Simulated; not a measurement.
# V_Al in SrAl2S4 (Cccm), charge −3, part 2 of 2

Wanted: the geometry of V_Al at charge −3 in SrAl2S4 (Cccm), and the states that it brings. We take a cell of 56 host atoms with 1 Al taken out.

Plane-wave PAW DFT, PBEsol and LDA; relaxation and single points of a defect supercell at fixed charge in a uniform background.

So far: The structure; Relaxation, PBEsol.

### Step 3. Single point on the relaxed structure

Level of this step: plane-wave PAW DFT, PBEsol; single point of a charged defect supercell on the structure relaxed with PBEsol.

The relaxed structure is kept and the sampling changed to a 2×2×2 shifted mesh. This run also reports how far each state near the gap is spread.

The sampling is now a 2×2×2 shifted mesh.

File qm3.point/input.yaml:

```yaml
crystal:
  checkpoint: "../qm3.relax.run"
  host: checkpoint
total_charge: -3
basis:
  ecutwfc: 420
  xc_grid: 2
hamiltonian:
  xc: pbesol
kpoints:
  mp_grid: { grid: [2, 2, 2], shift: [0.5, 0.5, 0.5] }
scf:
  occupations: { method: fermi_dirac, width: 0.01 }
  max_iter: 100
output:
  forces: true
  eigenvalues: true
  charged_corrections:
    epsilon: [5.15, 4.65, 4.64]
    static_epsilon: [9.32, 8.46, 7.92]
    defect_position: [0.619155, 0.380845, 0.62021]
  eigenstates: { localisation: true }
  populations: true
checkpoint:
  read: "../qm3.relax.run"
  write: "../qm3.point.run"
  compress: false
  write_wavefunctions: false
  write_every: 100000
```

The run is started by

```
dft run input.yaml --threads 8 --pin off --max-ram 22609MiB --backend cpu --events-out ev --progress --plain --runs-dir out
```

Numbers of over 12 decimals in the logs are rounded to 6 here.

What it wrote:

```text
[...]
crystal.checkpoint: the structure is that of <dir>, a `relax` run, at its step 10: its result, under pbesol at a charge of -3 e; 55 atoms read, 0 with a starting moment; crystal.structure_sha256 for this input is
[...]
Crystal: 55 atoms, lattice volume = 1277.713 Å³
Basis set: ecut = 420 eV, 24919 PW (Γ), exchange–correlation on 200×162×160 points (8 copies of the dense FFT grid, shifted against one another)
Bands: 215, of which v1, the nominal top of the filled ones, is band 160 counted from 1 (159 counted from 0)
Symmetry: 1 space group operations
[...]
k-points: 4 of 8 (time reversal used)
[...]
Stability of the state it starts from, as read at its close in the unpolarized treatment: not read negative (Ritz values of 1 − χ₀K, real part plus size of imaginary part, from 1.0 to 1.9, by its mixing steps under no symmetry)
[...]
iter 1 solved again at ethr=7.39e-7 eV; its pass at ethr=3.10e-3 eV (dr2=2.37e-3 eV) is discarded
[...]
SCF iter   6: F=-64183.742208 eV  HF=-64183.742208 eV  |F-HF|=2.65e-8  |Δ(HF+E_count)|=   2.08e-7  Δρ=6.48e-7  dr2=1.28e-8  ethr=3.13e-11  ⟨swp⟩=9.2  Hψ=4038  notcnv=0
SCF 1 converged in 6 iterations: F = -64183.742208 eV  dr2 = 1.28e-8
[...]
SCF converged after 6 iterations
Free energy (F): -64183.742208 eV
[...]
Internal energy: -64183.742208 eV  (E = F + TS)
E sigma→0 (E₀):  -64183.742208 eV
Fermi energy:    6.673822 eV
[...]
--- Forces (eV/Å), atoms counted from 1 ---
  atom   1  Sr     0.00112788    -0.00806801    -0.01536046
  atom   2  Sr     0.00522659    -0.00167691    -0.03176980
  [... 1 atom left out ...]
  atom   4  Sr    -0.00034327     0.00129805    -0.03288843
  [... 3 atoms left out ...]
  atom   8  Sr     0.00813571     0.00298741     0.02784757
  [... 4 atoms left out ...]
  atom  13  Al    -0.02173217    -0.00183026    -0.00188422
  atom  14  Al    -0.00117165     0.00589309     0.00720382
  [... 12 atoms left out ...]
  atom  27  S      0.03147181    -0.00145982     0.00458493
  [... 2 atoms left out ...]
  atom  30  S     -0.03504879    -0.00122476    -0.00824260
  [... 11 atoms left out ...]
  atom  42  S     -0.00600799    -0.00125640     0.00633563
  [... 4 atoms left out ...]
  atom  47  S      0.01902854     0.00872312     0.03448729
  [... 3 atoms left out ...]
  atom  51  S      0.03283866    -0.01066283     0.00189437
  [... 1 atom left out ...]
  atom  53  S     -0.02842915    -0.00586760    -0.03258294
  [... 2 atoms left out ...]
  max |Σ_I F_I| component: 2.80e-5 eV/Å
[...]
F Makov-Payne    = n/a  (the rows are of the electrons' constant alone; dft place-levels tells what screens the charge)
[...]
--- Band table (eV) ---
[...]
[... further k-points left out ...]
--- Löwdin populations: 55 sites ---
  site symbol       q [e]
     0     Sr      8.3333
     1     Sr      8.3402
  [... 1 atom left out ...]
     3     Sr      8.3450
  [... 3 atoms left out ...]
     7     Sr      8.3450
  [... 4 atoms left out ...]
    12     Al      2.5500
    13     Al      2.5390
  [... 12 atoms left out ...]
    26      S      6.7042
  [... 2 atoms left out ...]
    29      S      6.8132
  [... 11 atoms left out ...]
    41      S      6.5844
  [... 4 atoms left out ...]
    46      S      6.8355
  [... 3 atoms left out ...]
    50      S      6.5852
  [... 1 atom left out ...]
    52      S      6.8367
  [... 2 atoms left out ...]
  spilling = 0.012985 (of n_electrons = 320.000000)
```

Wall time 59 s (8 threads of Arm Neoverse V2, shared host); peak memory 4.9 GiB; 5.5 min of CPU time.

Reading the cycles: dr2 is the Hartree energy of the density residual (eV), the measure of convergence; HF is the Harris–Foulkes estimate of the energy, which meets the free energy F at convergence.

Under PBEsol at a 2×2×2 shifted mesh the largest force component on this structure is 0.06 eV/Å.

From eigenstates.tsv, first k-point; energies on the run's zero. The participation number counts the atoms that a state is spread over, of 55; bands count from 0.

```
spin  band  energy (eV)  occupation  participation  largest share on  share
both   154        4.321        2.00            7.2               S47   0.26
both   155        4.405        2.00            4.8               S30   0.44
both   156        4.536        2.00           14.5               S53   0.12
both   157        4.683        2.00            8.6               S30   0.22
both   158        5.067        2.00            4.2               S30   0.43
both   159        5.174        2.00            3.5               S53   0.41
both   160        8.163        0.00           38.6               Sr5   0.07
both   161        8.257        0.00           40.6               Sr5   0.05
both   162        8.288        0.00           37.4              Al19   0.06
both   163        8.360        0.00           45.8              Al10   0.05
both   164        8.452        0.00           41.7               Sr8   0.05
```

Under PBEsol at the first k-point of a 2×2×2 shifted mesh, the highest filled state is spread over 3 of 55 atoms, and the lowest empty one, 2.99 eV above it, is spread over 39 of 55 atoms.

Löwdin populations of the atoms near the centre, and their excess over far atoms of the same element, which can also hold differences between inequivalent host sites (the log counts sites from 0):

```
atom  distance from the centre (Å)  electrons  excess
 S30                          2.19      6.813   0.233
 S47                          2.45      6.836   0.255
 S53                          2.47      6.837   0.256
Al13                          2.75      2.550   0.070
 S27                          2.89      6.704   0.124
Al14                          2.92      2.539   0.059
 Sr8                          3.52      8.345   0.012
 Sr4                          3.52      8.345   0.012
```

### Step 4. Single point, LDA

LDA on the same structure is run to see how far the result rests on the functional, though not on the errors that semilocal functionals share; the sampling changes too, to one point at (¼, ¼, ¼), so differences hold both changes. This run also reports how far each state near the gap is spread.

The sampling is now one point at (¼, ¼, ¼).

File qm3.lda/input.yaml:

```yaml
crystal:
  checkpoint: "../qm3.relax.run"
  host: checkpoint
total_charge: -3
basis:
  ecutwfc: 420
  xc_grid: 2
hamiltonian:
  xc: lda
kpoints:
  mp_grid: { grid: [1, 1, 1], shift: [0.25, 0.25, 0.25] }
scf:
  occupations: { method: fermi_dirac, width: 0.01 }
  max_iter: 100
output:
  forces: true
  eigenvalues: true
  charged_corrections:
    epsilon: [5.15, 4.65, 4.64]
    static_epsilon: [9.32, 8.46, 7.92]
    defect_position: [0.619155, 0.380845, 0.62021]
  eigenstates: { localisation: true }
  populations: true
  band_densities: [{ bands: [v1, v1] }, { bands: [c1, c1] }]
  write_density: true
  write_potential: true
  volumetric_format: npy
checkpoint:
  write: "../qm3.lda.run"
  compress: false
  write_wavefunctions: false
  write_every: 100000
```

What it wrote:

```text
[...]
Crystal: 55 atoms, lattice volume = 1277.713 Å³
Basis set: ecut = 420 eV, 24919 PW (Γ), exchange–correlation on 200×162×160 points (8 copies of the dense FFT grid, shifted against one another)
Bands: 215, of which v1, the nominal top of the filled ones, is band 160 counted from 1 (159 counted from 0)
Symmetry: 1 space group operations
[...]
k-points: 1
[...]
SCF iter   1: F=—  HF=-63135.811920 eV  |F-HF|=—  |Δ(HF+E_count)|=         —  Δρ=7.65e-3  dr2=1.29e0  ethr=1.77e-3  ⟨swp⟩=8.0  Hψ=1123  notcnv=0  defer=33
[...]
SCF iter   9: F=-63135.358519 eV  HF=-63135.358519 eV  |F-HF|=4.07e-9  |Δ(HF+E_count)|=   1.27e-8  Δρ=7.07e-7  dr2=1.33e-8  ethr=3.13e-11  ⟨swp⟩=22.0  Hψ=2095  notcnv=0
SCF 1 converged in 9 iterations: F = -63135.358519 eV  dr2 = 1.33e-8
[...]
SCF converged after 9 iterations
Free energy (F): -63135.358519 eV
[...]
[... 2 atoms left out ...]
  max |Σ_I F_I| component: 1.72e-5 eV/Å
[...]
--- Band table (eV) ---
[...]
--- Löwdin populations: 55 sites ---
  site symbol       q [e]
     0     Sr      8.3356
     1     Sr      8.3433
  [... 1 atom left out ...]
     3     Sr      8.3484
[...]
7     Sr      8.3484
[...]
12     Al      2.5599
    13     Al      2.5495
[...]
26      S      6.6933
[...]
29      S      6.8081
  [... 11 atoms left out ...]
    41      S      6.5765
  [... 4 atoms left out ...]
    46      S      6.8286
  [... 3 atoms left out ...]
    50      S      6.5768
  [... 1 atom left out ...]
    52      S      6.8296
  [... 2 atoms left out ...]
  spilling = 0.013145 (of n_electrons = 320.000000)
--- Band densities, each state counted as filled ---
  window                                       electrons  max residual (eV)  cut levels
  bands: [v1, v1]                               2.000000             1.2e-9           0
  bands: [c1, c1]                               2.000000             1.6e-4           0
[key lines of the parts left out:]
Fermi energy:    6.463363 eV
```

Elapsed: 17 s, on 8 threads; peak memory 1.7 GiB.

Under LDA at one point at (¼, ¼, ¼) the largest force component on this structure is 0.15 eV/Å, so it isn't at rest in these settings.

Under LDA at one point at (¼, ¼, ¼), the highest filled state is spread over 4 of 55 atoms, and the lowest empty one, 2.89 eV above it, is spread over 37 of 55 atoms.

Smooth density of the highest filled band in the ab plane at fractional z = 0.620, through the centre, with atoms of Sr and Al and S within 0.45 Å of it.

Ten even steps from '0' (0.00 Å⁻³) to '9' (0.22 Å⁻³), each cell a mean:
```
00000000000000000000000000000000000000000
00000000000000000000000000000000000000000
00000000000000000000000000000000000000000
00000000000000000000000000000000000000000
00000000000000000000000000000000000000000
00000000000000000000000000000000000000000
00000000000000000000000110000000000000000
00000000000000000000000122100000000000000
00000000000000000000011012210000000000000
00000000000000000000013541110000000000000
00000000000000000000001599300000000000000
00000000000000000000000147620000000000000
00000000000000000000000001221000000000000
00000000000000000000000000000000000000000
00000000000000000000000000000000000000000
00000000000000000000000000000000000000000
00000000000000000000000000000000000000000
00000000000000000000000000000000000000000
00000000000000000000000000000000000000000
00000000000000000000000000000000000000000
00000000000000000000000000000000000000000
00000000000000000000000000000000000000000
00000000000000000000000000000000000000000
00000000000000000000000000000000000000000
```
Columns run along a (14.7 Å), rows up along b (12.0 Å). Atoms in or near the plane, at fractional coordinates: Sr at (0.38, 0.86), Sr at (0.86, 0.38), Al at (0.08, 0.92), Al at (0.13, 0.37), Al at (0.63, 0.87), S at (0.30, 0.70), S at (0.88, 0.12), S at (0.34, 0.16), S at (0.84, 0.66), S at (0.08, 0.09), S at (0.08, 0.58), S at (0.59, 0.07).

From the caveats of place-levels on the PBEsol run of this state at a 2×2×2 shifted mesh, each cut to its opening words:

- charge −3: it parts from the run at its places by a charge that spreads by about 2 Å along one vector (1.6 Å or more is wide), by the spins about the atoms, where the [...]
- charge −3: the far atoms show a dipole or second moment of the defect's charge, for which the correction takes or leaves out 0.055 eV: further moments aren't read, and [...]
- charge −3: its displacements don't fall off away from the defect: farther atoms stand 0.039 Å off the host's places

### Step 5. Summary of results

```
charge                                                                  : −3
total moment                                                            : none, the run has no spin polarisation
energy gained in the first finished relaxation of this state as set up  : 2.15 eV, from the randomly displaced start
largest displacement from the ideal sites (PBEsol)                      : 0.59 Å
atoms nearest to the centre (PBEsol)                                    : S 2.19, S 2.45, S 2.47, Al 2.75, S 2.89, Al 2.92 Å
highest filled state at the first k-point (PBEsol, 2×2×2 shifted mesh)  : spread over 3 of 55 atoms
lowest empty state at the first k-point (PBEsol, 2×2×2 shifted mesh)    : 2.99 eV above it, spread over 39 of 55 atoms
highest filled state at the first k-point (LDA, one point at (¼, ¼, ¼)) : spread over 4 of 55 atoms
lowest empty state at the first k-point (LDA, one point at (¼, ¼, ¼))   : 2.89 eV above it, spread over 37 of 55 atoms
```

**Reading.** At charge −3 the cell relaxes by 2.15 eV from its start (a figure that depends in part on that start) in its first finished relaxation; after the last one (PBEsol) atoms stand up to 0.59 Å from the ideal sites; at the first k-point (PBEsol, 2×2×2 shifted mesh) the highest filled state is spread over 3 of 55 atoms and the lowest empty one lies 2.99 eV above it. place-levels (PBEsol) holds charge −3 at 0 μB, and puts (−2/−3) at 1.86 eV above the valence top, with a gap of 3.80 eV. The energy fell by 2.148 eV from the randomly displaced start; against the sites as typed, S27 ends farthest off, by 0.59 Å, once the mean shift is taken out. Against a neutral run at the same places, place-levels reads the difference in charge as wide (2.03 Å where it is widest against the cell, wide from 1.60 Å); the carrier so read can be that of either run. Limits (PBEsol results): PBEsol makes the gap too small and tends to spread out bound carriers.

[Logs are printed without paths, hosts, clocks, repeated set-up lines and the standing remarks that a program may print on its own settings, such as how far it seeks lower states.]

[Hosts, paths, dates, database ids (printed as entryN), source tags and the programs' standing remarks are cut or masked in the printed files.]

[A defect's name tells the site on which it was built; relaxed atoms can leave that site.]

[For some hosts the program warned that the k-mesh of the response run may be too coarse for force constants and the static dielectric constant; such warnings are not shown here.]
